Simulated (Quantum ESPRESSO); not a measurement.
# CaF2 (Fluorite): a worked LO-TO splitting

Wanted: the LO mode of CaF2 (Fluorite) from the TO mode and the field response.

Main program and level: Quantum ESPRESSO 8.0 development, patched; DFT LDA, scalar-relativistic, plane waves, PseudoDojo norm-conserving pseudopotentials.

**1. The relaxed structure**

The structure is cubic, space group Fm-3m (No. 225). The conventional cell has a = 5.320 Å, b = 5.320 Å, c = 5.320 Å, α = 90.00°, β = 90.00°, γ = 90.00°. Ca has 8 F at 2.30 Å nearest. F has 4 Ca at 2.30 Å nearest. Farther neighbours and most contacts between anions are not listed.

Structure file:

```
Ca F
1.0
    -2.66021    0.00000    2.66021
     0.00000    2.66021    2.66021
    -2.66021    2.66021    0.00000
Ca F
1 2
Direct
  0.00000 0.00000 0.00000
  0.75000 0.75000 0.75000
  0.25000 0.25000 0.25000
```

This is the cell after its relaxation at this level of theory, not the database cell from which that began.

**2. What the response run gave**

A linear-response run on the relaxed cell, with the response to an electric field; only its zone-centre results are used. Cutoff 84 Ry, k mesh 8×8×8.

Output:

```text
[banners, grids, parts of the stress and lines that vanish by symmetry left out]
Program PHONON v.8.0dev
     Dynamical matrices for q-points given in input
     (   1q-points):
[...]
Exchange-correlation= PW
                           (   1   4   0   0   0   0   0)
[...]
kinetic-energy cut-off    =      84.0000  Ry
     charge density cut-off    =     336.0000  Ry
     convergence threshold     =      1.0E-18
[...]
Exchange-correlation= PW
                           (   1   4   0   0   0   0   0)
[...]
q = (   0.0000000   0.0000000   0.0000000 )
     49 Sym.Ops. (with q -> -q+G )
     G cutoff =  860.3386  (  26469 G-vectors)     FFT grid: ( 45, 45, 45)
     number of k points=    29
[...]
Mode symmetry, O_h (m-3m)  point group:
[...]
Dielectric constant
[...]
End of electric fields calculation
          Dielectric constant in cartesian axis
          (       2.364848831      -0.000000000      -0.000000000 )
          (      -0.000000000       2.364848831       0.000000000 )
          (      -0.000000000       0.000000000       2.364848831 )
          Effective charges (d Force / dE) in cartesian axis without acoustic sum rule applied (asr)
           atom    1  Ca    Mean Z*:        2.38209
      Ex  (        2.38209       -0.00000       -0.00000 )
      Ey  (       -0.00000        2.38209       -0.00000 )
      Ez  (        0.00000       -0.00000        2.38209 )
           atom    2  F     Mean Z*:       -1.19098
      Ex  (       -1.19098       -0.00000       -0.00000 )
      Ey  (       -0.00000       -1.19098        0.00000 )
      Ez  (       -0.00000        0.00000       -1.19098 )
           atom    3  F     Mean Z*:       -1.19098
      Ex  (       -1.19098        0.00000       -0.00000 )
      Ey  (       -0.00000       -1.19098        0.00000 )
      Ez  (       -0.00000        0.00000       -1.19098 )
          Effective charges Sum: Mean:        0.00013
[...]
Effective charges (d Force / dE) in cartesian axis with asr applied:
           atom    1  Ca    Mean Z*:        2.38204
[...]
atom    2  F     Mean Z*:       -1.19102
[...]
atom    3  F     Mean Z*:       -1.19102
[...]
Dielectric constant from finite-differences
          (       2.364818512       0.000000000       0.000000000 )
          (       0.000000000       2.364818512      -0.000000000 )
          (       0.000000000       0.000000000       2.364818512 )
[...]
(      -0.000000000      -0.000000000       0.000000000 )
          (       0.000000000       0.000000000       0.000000000 )
[...]
(      -0.000000000      -0.000000000       0.000000000 )
          (       0.115718304       0.000000000       0.000000000 )
          (       0.000000000       0.115718304      -0.000000000 )
          (       0.115718304       0.000000000      -0.000000000 )
          (      -0.000000000      -0.000000000      -0.000000000 )
[...]
Representation #   1 modes #   1   2   3
[...]
End of self-consistent calculation
     Convergence has been achieved
     Representation #   2 modes #   4   5   6
[...]
End of self-consistent calculation
     Convergence has been achieved
     Representation #   3 modes #   7   8   9
[...]
End of self-consistent calculation
     Convergence has been achieved
[...]
Dielectric constant in cartesian axis
          (       2.364848831      -0.000000000      -0.000000000 )
          (      -0.000000000       2.364848831       0.000000000 )
          (      -0.000000000       0.000000000       2.364848831 )
          Effective charges (d Force / dE) in cartesian axis without acoustic sum rule applied (asr)
           atom    1  Ca    Mean Z*:        2.38209
      Ex  (        2.38209       -0.00000       -0.00000 )
      Ey  (       -0.00000        2.38209       -0.00000 )
      Ez  (        0.00000       -0.00000        2.38209 )
           atom    2  F     Mean Z*:       -1.19098
      Ex  (       -1.19098       -0.00000       -0.00000 )
      Ey  (       -0.00000       -1.19098        0.00000 )
      Ez  (       -0.00000        0.00000       -1.19098 )
           atom    3  F     Mean Z*:       -1.19098
      Ex  (       -1.19098        0.00000       -0.00000 )
      Ey  (       -0.00000       -1.19098        0.00000 )
      Ez  (       -0.00000        0.00000       -1.19098 )
          Effective charges Sum: Mean:        0.00013
[...]
Effective charges (d Force / dE) in cartesian axis with asr applied:
           atom    1  Ca    Mean Z*:        2.38204
[...]
atom    2  F     Mean Z*:       -1.19102
[...]
atom    3  F     Mean Z*:       -1.19102
[...]
q = (    0.000000000   0.000000000   0.000000000 )
[...]
freq (    1) =      -0.052825 [THz] =      -1.762061 [cm-1]
     freq (    2) =      -0.052825 [THz] =      -1.762061 [cm-1]
     freq (    3) =      -0.052825 [THz] =      -1.762061 [cm-1]
     freq (    4) =       8.358746 [THz] =     278.817749 [cm-1]
     freq (    5) =       8.358746 [THz] =     278.817749 [cm-1]
     freq (    6) =       8.358746 [THz] =     278.817749 [cm-1]
     freq (    7) =      10.180175 [THz] =     339.574072 [cm-1]
     freq (    8) =      10.180175 [THz] =     339.574072 [cm-1]
     freq (    9) =      10.180175 [THz] =     339.574072 [cm-1]
[...]
Mode symmetry, O_h (m-3m)  point group:
     freq (   1-   3) =         -1.8  [cm-1]   --> T_1u G_15  G_4- I
     freq (   4-   6) =        278.8  [cm-1]   --> T_1u G_15  G_4- I
     freq (   7-   9) =        339.6  [cm-1]   --> T_2g G_25' G_5+ R

   JOB DONE.
```

| quantity | value |
| --- | --- |
| cell volume Ω (Å³) | 37.651 |
| mass of Ca (u) | 40.078 |
| mass of F (u) | 18.998 |
| Born charge of Ca, raw (e) | 2.382 |
| Born charge of F, raw (e) | -1.191 |
| ε∞ | 2.365 |
| ω(TO) after the sum rule (cm⁻¹) | 278.8 |

**3. The calculation**

The charges must sum to zero over the cell; taking off their mean, 0.000 e, leaves Z* = 2.382 e on Ca. In the polar mode Ca moves against the two F, so the reduced mass is μ = 40.08 × 38.00 / 78.07 = 19.505 u.

A longitudinal wave builds up a field that adds to the restoring force: ω(LO)² = ω(TO)² + 4π Z*² / (μ Ω ε∞), in Hartree atomic units. With μ = 35555 electron masses and Ω = 254.08 bohr³ the second term is 3.3377e-06 Ha², or 160774 cm⁻² (1 Ha = 219474.6 cm⁻¹).

So ω(LO) = √(77741 + 160774) = 488.4 cm⁻¹, and by the Lyddane-Sachs-Teller relation ε₀ = ε∞ (ω(LO)/ω(TO))² = 7.26.

**4. Check against the program**

The analysis program adds the same non-analytic term to the full matrix, here for q along (1 0 0).

Output:

```text
[banners, grids, parts of the stress and lines that vanish by symmetry left out]
[banner, memory and clock lines left out]
Program DYNMAT v.8.0dev

     Reading Dynamical Matrix from file g.dyn
     ...Force constants read
     ...epsilon and Z* read
     ...Raman cross sections read

     Polarizability (A^3 units)
     multiply by 0.687309 for Clausius-Mossotti correction (not under assume_isolated = 'mt')
         4.089337   -0.000000   -0.000000
        -0.000000    4.089337    0.000000
        -0.000000    0.000000    4.089337

     IR activities are in (D/A)^2/amu units
     Raman activities are in A^4/amu units
     multiply Raman by 0.223156 for Clausius-Mossotti correction (not under assume_isolated = 'mt')

# mode   [cm-1]    [THz]      IR          Raman   depol.fact
    1     -0.00   -0.0000    0.0000         0.0000    0.4757
    2     -0.00   -0.0000    0.0000         0.0000    0.5272
[...]
8    339.58   10.1804    0.0000         0.9490    0.7500
    9    488.37   14.6411    6.7116         0.0000    0.7431

[end of the log left out, with the tail of the file of modes that dynmat.x writes under the same name]
```

ε₀ comes from the program's run without a direction of q.

| quantity | by hand | program |
| --- | --- | --- |
| ω(LO) (cm⁻¹) | 488.4 | 488.4 |
| ε₀ | 7.26 | 7.26 |

**5. Summary of results**

```yaml
to_mode: 278.8 cm⁻¹
lo_mode: 488.4 cm⁻¹
static_dielectric_constant: 7.255
```

**Reading.** The LO mode of CaF2 (Fluorite) lies at 488 cm⁻¹, 210 cm⁻¹ above the TO mode; the formula meets the program within 0.1 cm⁻¹, as it must for a cubic crystal with one polar mode. ω(LO)² − ω(TO)² goes with Z*²/ε∞: an error of 5 % in ε∞ would move the LO mode by 7.9 cm⁻¹, and semilocal functionals tend to overestimate ε∞. These are harmonic values at zero temperature, at the volume of this functional, for the structure held cubic; stability elsewhere in the zone is no part of this calculation.

Wall times in the study that this comes from, which may hold more runs than are used here (LDA, CaF2, 3 atoms, k-mesh 8×8×8, cutoff 84 Ry), on shared hosts:

| program | run | hardware | runs | wall time |
| --- | --- | --- | --- | --- |
| Quantum ESPRESSO's pw.x | SCF | 4 MPI ranks of Arm Neoverse V2 | 1 | 11 s |
| Quantum ESPRESSO's ph.x | phonons by linear response | 4 MPI ranks of Arm Neoverse V2 | 1 | 9 min |
| Quantum ESPRESSO's dynmat.x | zone-centre modes, IR and Raman | 1 thread of Arm Neoverse V2 | 2 | 0.45 to 0.5 s each |

Each time is that of one step. Some steps read the files of earlier runs, which need not all be listed here.

[Host names and launcher messages were left out of these logs when they were recorded.]

[Logs are printed without paths, hosts, clocks, repeated set-up lines and the standing remarks that a program may print on its own settings, such as how far it seeks lower states.]

[Hosts, paths, dates, database ids (printed as entryN), source tags and the programs' standing remarks are cut or masked in the printed files.]
